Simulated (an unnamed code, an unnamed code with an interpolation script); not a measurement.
**Settings in Wannier-interpolated G0W0: NH4Br (P4/nmm)**

Wanted: errors and cost of interpolated bands of NH4Br (P4/nmm) under coarser or faulty settings.

Calculated with the unnamed code; maximally localised Wannier functions, LDA, plane waves, PAW; PAW set soft_1.

### 1. The starting structure

The structure is tetragonal, space group P4/nmm (No. 129). Conventional cell: a = 5.826 Å, b = 5.826 Å, c = 4.136 Å, α = 90.00°, β = 90.00°, γ = 90.00°. Nearest to H lie 1 N at 1.05 Å. Br has 4 H at 2.45 Å nearest. N has 4 H at 1.05 Å nearest. Farther neighbours and most contacts between anions are not listed.

The cell and positions come from the Crystallography Open Database and are kept as given unless a step says otherwise.

### 2. Wannier model on 8×8×8

Localised functions give a small Hamiltonian that interpolates between mesh points at no cost.

Input file input.yaml:

```yaml
crystal:
  lattice:
    - [5.826, 0.0, 0.0]
    - [0.0, 5.826, 0.0]
    - [0.0, 0.0, 4.136]
  atoms:
    - { symbol: H, position: [0.0, 0.147, 0.147] }
    - { symbol: H, position: [0.353, 0.5, 0.147] }
    - { symbol: H, position: [0.0, 0.853, 0.147] }
    - { symbol: H, position: [0.647, 0.5, 0.147] }
    - { symbol: H, position: [0.5, 0.353, 0.853] }
    - { symbol: H, position: [0.853, 0.0, 0.853] }
    - { symbol: H, position: [0.5, 0.647, 0.853] }
    - { symbol: H, position: [0.147, 0.0, 0.853] }
    - { symbol: Br, position: [0.0, 0.5, 0.47] }
    - { symbol: Br, position: [0.5, 0.0, 0.53] }
    - { symbol: "N", position: [0.0, 0.0, 0.0] }
    - { symbol: "N", position: [0.5, 0.5, 0.0] }
kpoints:
  mp_grid: { grid: [4, 4, 4] }
hamiltonian:
  xc: lda
  pseudopotentials: { kind: paw, paw: { folder: soft_1 }, xc_functional: pbe }
scf:
  occupations: { method: fixed }
  n_extra_bands: 74
output:
  wannier:
    kmesh: [8, 8, 8]
    projections:
      - { species: Br, l: p, shell: 4 }
      - { species: H, l: s, shell: 1 }
      - { species: "N", l: p, shell: 2 }
    minimise: true
    write_hr: true
    seedname: w
    conv_tol: 1.0e-06
    max_iter: 20000
    stability_check: false
    disentanglement:
      window: [-7.5, 12.91]
      frozen_window: [-7.5, 6.95]
      conv_tol: 1.0e-08
```

On the command line:

```
> dft run input.yaml --threads 2 --pin off --max-ram 92160MiB --backend cuda --events-out ev --progress --plain --runs-dir out --devices 1 --max-vram 13GiB
```

Numbers of over 12 decimals in the logs are rounded to 6 here.

The program printed:

```text
scf.n_extra_bands = 74 over 16 filled bands (N_el = 32.0): the run solves 90 bands
GPUs: using 1 of 1 available (devices: 1).
Engine: dft, x86_64-unknown-linux-gnu
Pseudopotentials: kind: paw
Pseudopotential: H, paw, valence charge 1, recommended cutoff 420 eV (normal), soft_1/H.paw
Pseudopotential: Br, paw, valence charge 7, recommended cutoff 420 eV (normal), soft_1/Br.paw
Pseudopotential: N, paw, valence charge 5, recommended cutoff 420 eV (normal), soft_1/N.paw
Functional definition: SPW92
  exchange = slater_x
  correlation = pw_c
device memory: the entry about to start is reckoned to put 2.4 GiB on a device that reports 60.5 GiB free (of which the cap on the GPU budget leaves the run 13.0 GiB)
GPU FFT provider: cuFFT
GPU libraries: cuBLAS 13.8.2, cuFFT 12.4.0, cuSOLVER 12.3.4
Crystal: 12 atoms, lattice volume = 140.385 Å³
Basis set: ecut = 420 eV, 2729 PW (Γ)
Bands: 90, of which v1, the nominal top of the filled ones, is band 16 counted from 1 (15 counted from 0)
Symmetry: 16 space group operations
Space group: P4/nmm (ITA 129), of the structure as read, at distance tolerance 5.2e-5 Å
k-points: 18 of 64
Non-local potential: H, projectors of the file, l = 0: 2, l = 1: 1
Non-local potential: Br, projectors of the file, l = 0: 2, l = 1: 2, l = 2: 2
Non-local potential: N, projectors of the file, l = 0: 2, l = 1: 2, l = 2: 1
PAW form: soft (Blöchl's): semilocal exchange-correlation on the pseudo side does not see the compensation charge
PAW frozen core: Br, regenerated for the run's functional, and the local potential with it (the file was generated under x = pbe(κ = 0.804, μ = 0.219515), c = pbe(β = 0.066725))
PAW frozen core: N, regenerated for the run's functional, and the local potential with it (the file was generated under x = pbe(κ = 0.804, μ = 0.219515), c = pbe(β = 0.066725))
PAW one-centre angular grid: H, 110 points (default); XC on 64 Gauss nodes
PAW one-centre angular grid: Br, 110 points (default); XC on 64 Gauss nodes
PAW one-centre angular grid: N, 110 points (default); XC on 64 Gauss nodes
Initial density: superposition of atomic densities (chi_scale 0.1, normalization cell), built separately for each of the 4 bonded fragments (scf.initial_density.interfragment_charge_transfer: auto; true builds it for the cell as a whole; a typed value also counts as a typed key of the start: scf.initial_density.chi_scale says what that changes, if anything)
Initial wavefunctions: pseudopotential atomic-orbital guess
GPU buffer pool allocated for 48000 grid points (all kernels)
GPU transforms: local potential and band sums: pruned to the plane-wave sphere, on 40×40×27
Functional: x = slater, c = lda
[...]
SCF iter   5: F=—  HF=-6267.140829 eV  |F-HF|=—  |Δ(HF+E_count)|=   9.89e-4  Δρ=4.38e-4  dr2=1.63e-4  ethr=2.48e-5  ⟨swp⟩=1.6  Hψ=1538  notcnv=0  defer=1296
SCF iter   6: F=—  HF=-6267.140880 eV  |F-HF|=—  |Δ(HF+E_count)|=   5.09e-5  Δρ=8.57e-5  dr2=7.42e-6  ethr=5.10e-7  ⟨swp⟩=2.8  Hψ=774  notcnv=0  defer=1247
SCF iter   7: F=—  HF=-6267.140866 eV  |F-HF|=—  |Δ(HF+E_count)|=   1.44e-5  Δρ=1.49e-5  dr2=2.55e-7  ethr=2.32e-8  ⟨swp⟩=2.3  Hψ=542  notcnv=0  defer=1226
SCF iter   8: F=-6267.140865 eV  HF=-6267.140866 eV  |F-HF|=8.86e-9  |Δ(HF+E_count)|=   1.22e-8  Δρ=4.12e-6  dr2=1.65e-8  ethr=3.13e-10  ⟨swp⟩=11.6  Hψ=12623  notcnv=0
SCF 1 converged in 8 iterations: F = -6267.140865 eV  dr2 = 1.65e-8
[...]
device memory: the entry about to start is reckoned to put 2.8 GiB (of the 2.8 GiB reckoned in all, the device holds 0.1 GiB already) on a device that reports 59.6 GiB free (of which the cap on the GPU budget leaves the run 12.9 GiB)
NSCF: frozen V_eff on 18 k-points
[...]
device memory: the entry about to start is reckoned to put 2.3 GiB on a device that reports 59.6 GiB free (of which the cap on the GPU budget leaves the run 13.0 GiB)
NSCF: frozen V_eff on 79 k-points
the Wannier pass solved 79 of the 512 points of its mesh, and has the states at the others by symmetry: states obtained by the crystal's operations at points that were solved too leave a residual of 3.05e-13 eV (read by the count's bands and the next), within 6.67e-6 eV
SCF converged after 8 iterations
Free energy (F): -6267.140865 eV
Harris-Foulkes:  -6267.140866 eV  (|F-HF|=8.86e-9)
Internal energy: -6267.140865 eV  (E = F + TS)
E sigma→0 (E₀):  -6267.140865 eV
Fermi energy:    0.193550 eV
--- Per-component energies (eV) ---
  E_band       = -209.810853
  E_kinetic    = 624.868159
  E_local      = -1261.085196  (includes V_loc(G=0)·N_el)
  E_nonlocal   = 184.042808
  E_hartree    = 379.491457
  E_xc         = -572.332425
  E_vxc        = -454.048809  (∫ρ·V_xc dr)
  E_paw        = -4696.896157  (= ΣΔE_a)
  E_vpaw       = -62.566207  (= ΣTr[D̂ρ^β])
  E_aug_tail   = -0.005489  (compensation charges beyond the density's cutoff)
  E_ewald      = -925.797133
  E_core_change = 0.573111  (= ΣΔE_core)
  E_smearing   = -0.000000  (= −TS)
  E_closure    = -0.000000  (closes the sum)
  Σ components = -6267.140865   (vs F -6267.140865, Δ=0.00e0)
--- Band table (eV; the first three rows and the last of 18) ---
  k-point 0: bands = [... 12 lower, 0.0987, 0.0987, 0.1414, 0.1935, 3.9485, 5.4532, 6.6093, 6.9563, ... 70 higher]
  k-point 1: bands = [... 12 lower, -0.7734, -0.4721, 0.0621, 0.0621, 5.1023, 6.2794, 7.4911, 7.8951, ... 70 higher]
  k-point 2: bands = [... 12 lower, -1.0532, -1.0300, 0.0200, 0.0200, 6.6700, 7.5890, 7.6418, 7.7823, ... 70 higher]
  k-point 17: bands = [... 12 lower, -0.6942, -0.6942, 0.1230, 0.1230, 5.6838, 5.6838, 6.4142, 6.4142, ... 70 higher]
Wannier search: line search 1 of at most 20000: gauge-dependent spread (as the search counts it) 5.1215598 Å², largest recent change 8.7e-1 Å² against conv_tol 1.0e-6 Å², 0 stops escaped
Wannier search: line search 100 of at most 20000: gauge-dependent spread (as the search counts it) 1.8039321 Å², largest recent change 6.7e-6 Å² against conv_tol 1.0e-6 Å², 0 stops escaped
```

The job ended after 18 s (1 × NVIDIA H100 80GB HBM3 (shared by 6 runs) with 2 threads of AMD EPYC 7R13 (Zen 3), shared host; peak memory 1.4 GiB; 21 s of CPU time).

Numbers from this step:

```
gauge-invariant spread     : 39.44 Å²
diagonal spread            : 0.02527 Å²
off-diagonal spread        : 1.779 Å²
total spread               : 41.24 Å²
least projectability       : 0.1473
localisation steps         : 118
disentanglement steps      : 278
r.m.s. interpolation error : 0.002078 eV
r.m.s. error near the gap  : 0.002746 eV
```

Near the gap the model misses directly solved bands by 2.7 meV r.m.s. and by 57 meV at most in the window tested. This tests the starting bands, not the corrections carried with them.

### 3. Wannier model on 4×4×4

Changes to input.yaml since step 2:

```diff
@@ -28,3 +28,3 @@
   wannier:
-    kmesh: [8, 8, 8]
+    kmesh: [4, 4, 4]
     projections:
```

The program printed:

```text
[...]
GPUs: using 1 of 1 available (devices: 1).
[...]
GPU FFT provider: cuFFT
GPU libraries: cuBLAS 13.8.2, cuFFT 12.4.0, cuSOLVER 12.3.4
Crystal: 12 atoms, lattice volume = 140.385 Å³
Basis set: ecut = 420 eV, 2729 PW (Γ)
Bands: 90, of which v1, the nominal top of the filled ones, is band 16 counted from 1 (15 counted from 0)
Symmetry: 16 space group operations
[...]
k-points: 18 of 64
[...]
GPU buffer pool allocated for 48000 grid points (all kernels)
[...]
SCF iter   1: F=—  HF=-6269.891138 eV  |F-HF|=—  |Δ(HF+E_count)|=         —  Δρ=8.14e-2  dr2=8.46e0  ethr=3.10e-3  ⟨swp⟩=4.0  Hψ=5385  notcnv=0  defer=1232
[...]
SCF iter   8: F=-6267.140865 eV  HF=-6267.140866 eV  |F-HF|=8.86e-9  |Δ(HF+E_count)|=   1.22e-8  Δρ=4.12e-6  dr2=1.65e-8  ethr=3.13e-10  ⟨swp⟩=11.6  Hψ=12623  notcnv=0
SCF 1 converged in 8 iterations: F = -6267.140865 eV  dr2 = 1.65e-8
[...]
NSCF: frozen V_eff on 18 k-points
[...]
SCF converged after 8 iterations
Free energy (F): -6267.140865 eV
[...]
Internal energy: -6267.140865 eV  (E = F + TS)
E sigma→0 (E₀):  -6267.140865 eV
Fermi energy:    0.193550 eV
[...]
--- Band table (eV; the first three rows and the last of 18) ---
  k-point 0: bands = [... 12 lower, 0.0987, 0.0987, 0.1414, 0.1935, 3.9485, 5.4532, 6.6093, 6.9563, ... 70 higher]
  k-point 1: bands = [... 12 lower, -0.7734, -0.4721, 0.0621, 0.0621, 5.1023, 6.2794, 7.4911, 7.8951, ... 70 higher]
  k-point 2: bands = [... 12 lower, -1.0532, -1.0300, 0.0200, 0.0200, 6.6700, 7.5890, 7.6418, 7.7823, ... 70 higher]
  k-point 17: bands = [... 12 lower, -0.6942, -0.6942, 0.1230, 0.1230, 5.6838, 5.6838, 6.4142, 6.4142, ... 70 higher]
[...]
```

Wall time 12 s (1 × NVIDIA H100 80GB HBM3 (shared by 6 runs) with 2 threads); peak memory 0.99 GiB; 6.5 s of CPU time.

Numbers from this step:

| Property | Result |
| --- | --- |
| gauge-invariant spread | 35.72 Å² |
| diagonal spread | 0.03572 Å² |
| off-diagonal spread | 2.106 Å² |
| total spread | 37.86 Å² |
| least projectability | 0.1591 |
| localisation steps | 45 |
| disentanglement steps | 95 |
| r.m.s. interpolation error | 0.007931 eV |
| r.m.s. error near the gap | 0.01037 eV |

Near the gap the model misses directly solved bands by 10.4 meV r.m.s. and by 97 meV at most in the window tested. This tests the starting bands, not the corrections carried with them.

Frozen up to 6.75 eV; above it the model need not follow the bands. Electronic bands along the path, in eV, zero at the valence-band top; v1 is the highest filled band, c1 the lowest empty one:

| point | v4 | v3 | v2 | v1 | c1 | c2 | c3 | c4 |
| --- | --- | --- | --- | --- | --- | --- | --- | --- |
| Γ | -0.09 | -0.09 | -0.05 | 0.00 | 3.75 | 5.26 | 6.42 | 7.92 |
| halfway | -0.53 | -0.25 | -0.07 | -0.03 | 4.45 | 5.67 | 6.61 | 8.10 |
| X | -0.57 | -0.57 | -0.08 | -0.08 | 5.55 | 5.55 | 8.16 | 8.16 |
| halfway | -0.32 | -0.32 | -0.10 | -0.10 | 5.98 | 5.98 | 7.95 | 7.95 |
| M | -0.19 | -0.19 | -0.14 | -0.14 | 6.57 | 6.57 | 7.58 | 7.58 |
| halfway | -0.60 | -0.14 | -0.08 | -0.06 | 4.97 | 6.22 | 6.63 | 8.51 |
| Γ | -0.09 | -0.09 | -0.05 | 0.00 | 3.75 | 5.26 | 6.42 | 7.92 |
| halfway | -0.97 | -0.67 | -0.13 | -0.13 | 4.91 | 6.09 | 8.06 | 8.27 |
| Z | -1.25 | -1.22 | -0.17 | -0.17 | 6.48 | 7.45 | 7.60 | 8.29 |
| halfway | -1.11 | -0.97 | -0.36 | -0.24 | 6.63 | 6.95 | 7.11 | 7.57 |
| R | -0.76 | -0.76 | -0.52 | -0.52 | 6.34 | 6.34 | 7.37 | 7.37 |
| halfway | -0.88 | -0.88 | -0.26 | -0.26 | 5.85 | 5.85 | 6.74 | 6.74 |
| A | -0.89 | -0.89 | -0.07 | -0.07 | 5.49 | 5.49 | 6.22 | 6.22 |
| halfway | -1.05 | -0.68 | -0.59 | -0.12 | 6.25 | 6.32 | 6.48 | 7.54 |
| Z | -1.25 | -1.22 | -0.17 | -0.17 | 6.48 | 7.45 | 7.60 | 8.29 |
| jump to X | -0.57 | -0.57 | -0.08 | -0.08 | 5.55 | 5.55 | 8.16 | 8.16 |
| halfway | -0.67 | -0.67 | -0.61 | -0.61 | 6.26 | 6.26 | 7.80 | 7.80 |
| R | -0.76 | -0.76 | -0.52 | -0.52 | 6.34 | 6.34 | 7.37 | 7.37 |
| jump to M | -0.19 | -0.19 | -0.14 | -0.14 | 6.57 | 6.57 | 7.58 | 7.58 |
| halfway | -0.55 | -0.55 | -0.12 | -0.12 | 6.39 | 6.39 | 6.51 | 6.51 |
| A | -0.89 | -0.89 | -0.07 | -0.07 | 5.49 | 5.49 | 6.22 | 6.22 |

The same for Kohn-Sham, solved directly:

| point | v4 | v3 | v2 | v1 | c1 | c2 | c3 | c4 |
| --- | --- | --- | --- | --- | --- | --- | --- | --- |
| Γ | -0.09 | -0.09 | -0.05 | 0.00 | 3.75 | 5.26 | 6.42 | 6.76 |
| X | -0.57 | -0.57 | -0.08 | -0.08 | 5.55 | 5.55 | 7.39 | 7.39 |
| M | -0.19 | -0.19 | -0.14 | -0.14 | 6.57 | 6.57 | 7.49 | 7.49 |
| Γ | -0.09 | -0.09 | -0.05 | 0.00 | 3.75 | 5.26 | 6.42 | 6.76 |
| Z | -1.25 | -1.22 | -0.17 | -0.17 | 6.48 | 7.40 | 7.45 | 7.59 |
| R | -0.76 | -0.76 | -0.52 | -0.52 | 6.34 | 6.34 | 7.26 | 7.26 |
| A | -0.89 | -0.89 | -0.07 | -0.07 | 5.49 | 5.49 | 6.22 | 6.22 |
| Z | -1.25 | -1.22 | -0.17 | -0.17 | 6.48 | 7.40 | 7.45 | 7.59 |
| X | -0.57 | -0.57 | -0.08 | -0.08 | 5.55 | 5.55 | 7.39 | 7.39 |
| R | -0.76 | -0.76 | -0.52 | -0.52 | 6.34 | 6.34 | 7.26 | 7.26 |
| M | -0.19 | -0.19 | -0.14 | -0.14 | 6.57 | 6.57 | 7.49 | 7.49 |
| A | -0.89 | -0.89 | -0.07 | -0.07 | 5.49 | 5.49 | 6.22 | 6.22 |

### 4. A faulty Wannier input

Changes to input.yaml since step 3:

```diff
@@ -40,4 +40,4 @@
     disentanglement:
-      window: [-7.5, 12.91]
-      frozen_window: [-7.5, 6.95]
+      window: [-7.7, 12.71]
+      frozen_window: [-7.7, 6.75]
       conv_tol: 1.0e-08
```

The program printed:

```text
[...]
GPUs: using 1 of 1 available (devices: 1).
[...]
GPU FFT provider: cuFFT
GPU libraries: cuBLAS 13.8.2, cuFFT 12.4.0, cuSOLVER 12.3.4
Crystal: 12 atoms, lattice volume = 140.385 Å³
Basis set: ecut = 420 eV, 2729 PW (Γ)
Bands: 90, of which v1, the nominal top of the filled ones, is band 16 counted from 1 (15 counted from 0)
Symmetry: 16 space group operations
[...]
k-points: 18 of 64
[...]
GPU buffer pool allocated for 48000 grid points (all kernels)
[...]
SCF iter   1: F=—  HF=-6269.891138 eV  |F-HF|=—  |Δ(HF+E_count)|=         —  Δρ=8.14e-2  dr2=8.46e0  ethr=3.10e-3  ⟨swp⟩=4.0  Hψ=5385  notcnv=0  defer=1232
[...]
SCF iter   8: F=-6267.140865 eV  HF=-6267.140866 eV  |F-HF|=8.86e-9  |Δ(HF+E_count)|=   1.22e-8  Δρ=4.12e-6  dr2=1.65e-8  ethr=3.13e-10  ⟨swp⟩=11.6  Hψ=12623  notcnv=0
SCF 1 converged in 8 iterations: F = -6267.140865 eV  dr2 = 1.65e-8
[...]
SCF converged after 8 iterations
Free energy (F): -6267.140865 eV
[...]
Internal energy: -6267.140865 eV  (E = F + TS)
E sigma→0 (E₀):  -6267.140865 eV
Fermi energy:    0.193550 eV
[...]
--- Band table (eV; the first three rows and the last of 18) ---
  k-point 0: bands = [... 12 lower, 0.0987, 0.0987, 0.1414, 0.1935, 3.9485, 5.4532, 6.6093, 6.9563, ... 70 higher]
  k-point 1: bands = [... 12 lower, -0.7734, -0.4721, 0.0621, 0.0621, 5.1023, 6.2794, 7.4911, 7.8951, ... 70 higher]
  k-point 2: bands = [... 12 lower, -1.0532, -1.0300, 0.0200, 0.0200, 6.6700, 7.5890, 7.6418, 7.7823, ... 70 higher]
  k-point 17: bands = [... 12 lower, -0.6942, -0.6942, 0.1230, 0.1230, 5.6838, 5.6838, 6.4142, 6.4142, ... 70 higher]
[...]
```

It took 8 s on 1 × NVIDIA H100 80GB HBM3 (shared by 6 runs) with 2 threads; peak memory 0.99 GiB.

Numbers from this step:

```
gauge-invariant spread     : 35.48 Å²
diagonal spread            : 0.01697 Å²
off-diagonal spread        : 1.884 Å²
total spread               : 37.38 Å²
least projectability       : 0.1569
localisation steps         : 45
disentanglement steps      : 91
r.m.s. interpolation error : 0.007845 eV
r.m.s. error near the gap  : 0.01041 eV
```

Frozen up to 6.56 eV; above it the model need not follow the bands. Electronic bands along the path, in eV, zero at the valence-band top; v1 is the highest filled band, c1 the lowest empty one:

| point | v4 | v3 | v2 | v1 | c1 | c2 | c3 | c4 |
| --- | --- | --- | --- | --- | --- | --- | --- | --- |
| Γ | -0.09 | -0.09 | -0.05 | 0.00 | 3.75 | 5.26 | 6.42 | 7.92 |
| halfway | -0.53 | -0.25 | -0.07 | -0.03 | 4.45 | 5.67 | 7.13 | 8.10 |
| X | -0.57 | -0.57 | -0.08 | -0.08 | 5.55 | 5.55 | 8.31 | 8.31 |
| halfway | -0.32 | -0.32 | -0.10 | -0.10 | 5.98 | 5.98 | 8.07 | 8.07 |
| M | -0.19 | -0.19 | -0.14 | -0.14 | 6.81 | 6.81 | 7.50 | 7.50 |
| halfway | -0.60 | -0.14 | -0.08 | -0.06 | 4.97 | 6.22 | 7.12 | 8.43 |
| Γ | -0.09 | -0.09 | -0.05 | 0.00 | 3.75 | 5.26 | 6.42 | 7.92 |
| halfway | -0.97 | -0.67 | -0.13 | -0.13 | 4.91 | 6.09 | 8.09 | 8.22 |
| Z | -1.25 | -1.22 | -0.17 | -0.17 | 6.48 | 7.45 | 7.61 | 8.32 |
| halfway | -1.11 | -0.97 | -0.36 | -0.24 | 6.73 | 6.95 | 7.12 | 7.56 |
| R | -0.76 | -0.76 | -0.52 | -0.52 | 6.34 | 6.34 | 7.39 | 7.39 |
| halfway | -0.88 | -0.88 | -0.26 | -0.26 | 5.85 | 5.85 | 6.84 | 6.84 |
| A | -0.89 | -0.89 | -0.07 | -0.07 | 5.49 | 5.49 | 6.22 | 6.22 |
| halfway | -1.05 | -0.68 | -0.59 | -0.12 | 6.25 | 6.32 | 6.48 | 7.54 |
| Z | -1.25 | -1.22 | -0.17 | -0.17 | 6.48 | 7.45 | 7.61 | 8.32 |
| jump to X | -0.57 | -0.57 | -0.08 | -0.08 | 5.55 | 5.55 | 8.31 | 8.31 |
| halfway | -0.67 | -0.67 | -0.61 | -0.61 | 6.26 | 6.26 | 7.80 | 7.80 |
| R | -0.76 | -0.76 | -0.52 | -0.52 | 6.34 | 6.34 | 7.39 | 7.39 |
| jump to M | -0.19 | -0.19 | -0.14 | -0.14 | 6.81 | 6.81 | 7.50 | 7.50 |
| halfway | -0.55 | -0.55 | -0.12 | -0.12 | 6.39 | 6.39 | 6.51 | 6.51 |
| A | -0.89 | -0.89 | -0.07 | -0.07 | 5.49 | 5.49 | 6.22 | 6.22 |

The same for Kohn-Sham, solved directly:

(Unchanged from step 3.)

The fault put into this input: windows typed from the Fermi level.

### 5. G0W0: 4×4×4 mesh, 585 empty bands, screening to 150 eV, PAW set soft_1 files

Now the one-shot GW correction: screening in the RPA, then the self-energy of the levels asked for.

This step: G0W0 on LDA, plane waves, PAW; PAW set soft_1.

input.yaml, the sections that differ from step 4:

```yaml
scf:
  occupations: { method: fixed }
gw:
  n_empty_bands: 585
  ecut_chi: 150.0
  qp_bands: [v12, c4]
  screening: { model: contour_deformation }
# crystal, kpoints, hamiltonian: as in step 4
# output: removed
```

The program printed:

```text
GPUs: using 1 of 1 available (devices: 1).
[...]
GPU FFT provider: cuFFT
GPU libraries: cuBLAS 13.8.2, cuFFT 12.4.0, cuSOLVER 12.3.4
Crystal: 12 atoms, lattice volume = 140.385 Å³
Basis set: ecut = 420 eV, 2729 PW (Γ)
Bands: 28, of which v1, the nominal top of the filled ones, is band 16 counted from 1 (15 counted from 0)
Symmetry: 16 space group operations
[...]
k-points: 18 of 64
[...]
17     8     -7.2750   -21.7561     3.8760   -15.8049  0.7768    -9.4507    -9.3503  root ?
[...]
17    17      5.6838    -4.8875    -3.5517    -9.4940  0.8363     6.7494     6.7385  root
    17    18      5.6838    -4.8875    -3.5517    -9.4940  0.8363     6.7494     6.7385  root
    17    19      6.4143    -4.7424    -3.6820    -9.6055  0.8366     7.6096     7.5953  root
    17    20      6.4143    -4.7424    -3.6820    -9.6055  0.8366     7.6096     7.5953  root
[key lines of the parts left out:]
SCF converged after 7 iterations
Free energy (F): -6267.140865 eV
Fermi energy:    0.193601 eV
```

Elapsed: 74 s, on 1 × NVIDIA H100 80GB HBM3 (shared by 6 runs) with 2 threads; peak memory 1.9 GiB; 2 min of CPU time.

The G0W0 gap on the mesh is 6.265 eV.

(Continued in part 2 of 2.)

[Paths, hosts, dates, memory and timing lines, banners, echoed tables and standing remarks are left out of the program output.]

[Logs are printed without paths, hosts, clocks, repeated set-up lines and the standing remarks that a program may print on its own settings, such as how far it seeks lower states.]

[Runs of the session that timed out or met a known fault of the program may be left out.]

[Hosts, paths, dates, database ids (printed as entryN), source tags and the programs' standing remarks are cut or masked in the printed files.]
